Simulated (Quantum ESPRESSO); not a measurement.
**PrTe: energy against a fixed spin moment**

Wanted: E(M) for PrTe from a parallel start.

Method: PBE with U = 4.8 eV on Pr f (atomic projectors); plane waves with SSSP 1.3 efficiency PBE potentials, no spin-orbit coupling, in Quantum ESPRESSO 7.5.

Most raw output is cut from this account.

### Step 1. Set-up

The structure is cubic, space group Pm-3m (No. 221). The conventional cell has a = 3.908 Å, b = 3.908 Å, c = 3.908 Å, α = 90.00°, β = 90.00°, γ = 90.00°. Nearest to Pr lie 8 Te at 3.38 Å. Nearest to Te lie 8 Pr at 3.38 Å. Farther neighbours and most contacts between anions are not listed.

The cell comes from Materials Project 2023-11-01, a database of computed structures, and need not be the stable phase.

### Step 2. No moment imposed

pw.in

```
&CONTROL
  calculation = 'scf'
  prefix = 'pwscf'
  outdir = './tmp'
  pseudo_dir = './pseudo'
  disk_io = 'nowf'
  tprnfor = .true.
  tstress = .true.
/
&SYSTEM
  ibrav = 0
  celldm(1) = 8
  nat = 2
  ntyp = 2
  ecutwfc = 50
  ecutrho = 400
  nbnd = 17
  occupations = 'smearing'
  smearing = 'fd'
  degauss = 0.00367493
  nspin = 2
  starting_magnetization(1) = 0.1538
  starting_magnetization(2) = 0
/
&ELECTRONS
  conv_thr = 4d-09
  electron_maxstep = 150
  mixing_beta = 0.3
/
ATOMIC_SPECIES
Pr    140.9077 Pr.paw.z_13.atompaw.wentzcovitch.v1.2.upf
Te    127.6000 Te_pbe_v1.uspp.F.UPF
CELL_PARAMETERS alat
   0.9230291666690    0.0000000000000    0.0000000000000
   0.0000000000000    0.9230291666690    0.0000000000000
   0.0000000000000    0.0000000000000    0.9230291666690
ATOMIC_POSITIONS crystal
Pr      0.0000000000    0.0000000000    0.0000000000
Te      0.5000000000    0.5000000000    0.5000000000
K_POINTS automatic
6 6 6 0 0 0
HUBBARD {atomic}
U Pr-4f 4.8000
```

Run with:

```console
OMP_NUM_THREADS=1 mpirun -n 2 pw.x -nk 2 -in pw.in > pw.out
```

Wall time 56 s (2 MPI ranks of Arm Neoverse V2, shared host); peak memory 0.67 GiB.

Spin moment in the atom's sphere by atom:

| atom | spin moment in the atom's sphere (μB) |
| --- | --- |
| Pr1 | 2.73 |
| Te2 | -0.07 |

Numbers from this step:

```yaml
smearing_term_ts: 0.01253 eV
pressure: 3.713 GPa
magnetization: 2.963 μB
absolute_magnetization: 3.109 μB
final_state: ferromagnetic
```

### Step 3. Moment fixed at 0 μB

The two spin channels are filled to separate Fermi energies, so that the total moment meets the target. Half of the up one less the down one is the slope dE/dM.

Edit pw.in of step 2 so:

```diff
@@ -16,3 +16,3 @@
   ecutrho = 400
-  nbnd = 17
+  nbnd = 18
   occupations = 'smearing'
@@ -21,4 +21,5 @@
   nspin = 2
-  starting_magnetization(1) = 0.1538
+  starting_magnetization(1) = 0.0077
   starting_magnetization(2) = 0
+  tot_magnetization = 0
 /
```

The job ended after 2.1 min (2 MPI ranks; peak memory 0.67 GiB).

This step gave:

```
magnetization                                 : 0 μB
absolute magnetization                        : 3.185 μB
half the difference of the two Fermi energies : -1622 meV
largest moment                                : 1.179 μB
```

### Step 4. Moment fixed at 0.5 μB

Edit pw.in of step 3 so:

```diff
@@ -21,5 +21,5 @@
   nspin = 2
-  starting_magnetization(1) = 0.0077
+  starting_magnetization(1) = 0.0385
   starting_magnetization(2) = 0
-  tot_magnetization = 0
+  tot_magnetization = 0.5
 /
```

It took 63 s on 2 MPI ranks; peak memory 0.68 GiB; 2.1 min of CPU time.

Spin moment in the atom's sphere by atom:

| atom | spin moment in the atom's sphere (μB) |
| --- | --- |
| Pr1 | 1.44 |
| Te2 | -0.29 |

Numbers from this step:

```yaml
magnetization: 0.5 μB
absolute_magnetization: 2.976 μB
half_the_difference_of_the_two_fermi_energies: -1526 meV
```

### Step 5. Moment fixed at 1 μB

Edit pw.in of step 4 so:

```diff
@@ -21,5 +21,5 @@
   nspin = 2
-  starting_magnetization(1) = 0.0385
+  starting_magnetization(1) = 0.0769
   starting_magnetization(2) = 0
-  tot_magnetization = 0.5
+  tot_magnetization = 1
 /
```

Elapsed: 69 s, on 2 MPI ranks; peak memory 0.67 GiB.

Numbers from this step:

```
magnetization                                 : 1 μB
absolute magnetization                        : 2.794 μB
half the difference of the two Fermi energies : -1162 meV
largest moment                                : 1.700 μB
```

### Step 6. A faulty input

As a test, an input with a fault in it is run.

pw.in

```
&CONTROL
  calculation = 'scf'
  prefix = 'pwscf'
  outdir = './tmp'
  pseudo_dir = './pseudo'
  disk_io = 'nowf'
  tprnfor = .true.
  tstress = .true.
/
&SYSTEM
  ibrav = 0
  nat = 2
  ntyp = 3
  ecutwfc = 50
  ecutrho = 400
  nbnd = 17
  occupations = 'smearing'
  smearing = 'fd'
  degauss = 0.00367493
  nspin = 2
  starting_magnetization(1) = 0.1538
  starting_magnetization(2) = 0
/
&ELECTRONS
  conv_thr = 4d-09
  electron_maxstep = 100
  mixing_beta = 0.3
/
ATOMIC_SPECIES
Pr    140.9077 Pr.paw.z_13.atompaw.wentzcovitch.v1.2.upf
Te    127.6000 Te_pbe_v1.uspp.F.UPF
CELL_PARAMETERS angstrom
   3.9075680000    0.0000000000    0.0000000000
   0.0000000000    3.9075680000    0.0000000000
   0.0000000000    0.0000000000    3.9075680000
ATOMIC_POSITIONS crystal
Pr      0.0000000000    0.0000000000    0.0000000000
Te      0.5000000000    0.5000000000    0.5000000000
K_POINTS automatic
6 6 6 0 0 0
HUBBARD {atomic}
U Pr-4f 4.8000
```

The job ended after 0.75 s (2 MPI ranks; peak memory 0.05 GiB).

The input was rejected at the start.

The program's message: “card_atomic_species (5010): cannot read atomic specie from: CELL_PARAMETERS angstrom”

The fault put into the input: a wrong number of types.

### Step 7. All moments

The runs not shown differ in the target, the start and the number of states alone. The point at 2.96 μB is the free run, entered with slope zero.

The energy over the lowest by total spin moment:

| total spin moment (μB a cell) | energy over the lowest (meV a cell) |
| --- | --- |
| 0.00 | 2643 |
| 0.50 | 1855 |
| 1.00 | 1150 |
| 1.50 | 704 |
| 2.00 | 378 |
| 2.50 | 135 |
| 2.96 | 0 |
| 3.00 | 1.95 |
| 3.50 | 324 |
| 4.00 | 852 |

The dE/dM by total spin moment:

| total spin moment (μB a cell) | dE/dM (meV/μB) |
| --- | --- |
| 0.00 | -1622 |
| 0.50 | -1526 |
| 1.00 | -1162 |
| 1.50 | -767 |
| 2.00 | -546 |
| 2.50 | -424 |
| 2.96 | 0 |
| 3.00 | 161 |
| 3.50 | 856 |
| 4.00 | 1245 |

Largest site moment against total spin moment:

| total spin moment (μB a cell) | largest site moment (μB) |
| --- | --- |
| 0.00 | 1.18 |
| 0.50 | 1.44 |
| 1.00 | 1.70 |
| 1.50 | 1.95 |
| 2.00 | 2.23 |
| 2.50 | 2.50 |
| 2.96 | 2.73 |
| 3.00 | 2.75 |
| 3.50 | 2.87 |
| 4.00 | 3.00 |

### Step 8. Results

```yaml
moment_of_the_free_run: 2.96 μB a cell
energy_at_zero_total_moment_compensated: 2643 meV a cell over the lowest
delta_e_delta_m2_from_the_lowest_point_to_3p50_and_to_2p50_mu_b: 1125 and 629 meV/μB²
```

What this shows: At zero total moment the cell is still polarised: the largest site moment is 1.18 μB and the absolute magnetization 3.19 μB. The points show one minimum alone. The cell holds one seeded atom, so opposed orders, which may lie lower, cannot form in it. Open 4f shells have many stationary orbital fillings, so the state need not be the lowest, and spin-only moments miss the orbital part.

[Logs and program files are shortened in this print: banners, set-up blocks, solver, clock and traceback lines can be left out without a mark of their own.]

[Logs are printed without paths, hosts, clocks, repeated set-up lines and the standing remarks that a program may print on its own settings, such as how far it seeks lower states.]

[Hosts, paths, dates, database ids (printed as entryN), source tags and the programs' standing remarks are cut or masked in the printed files.]

[Where a cell is said to come from a database of computed structures, the database is the Materials Project.]
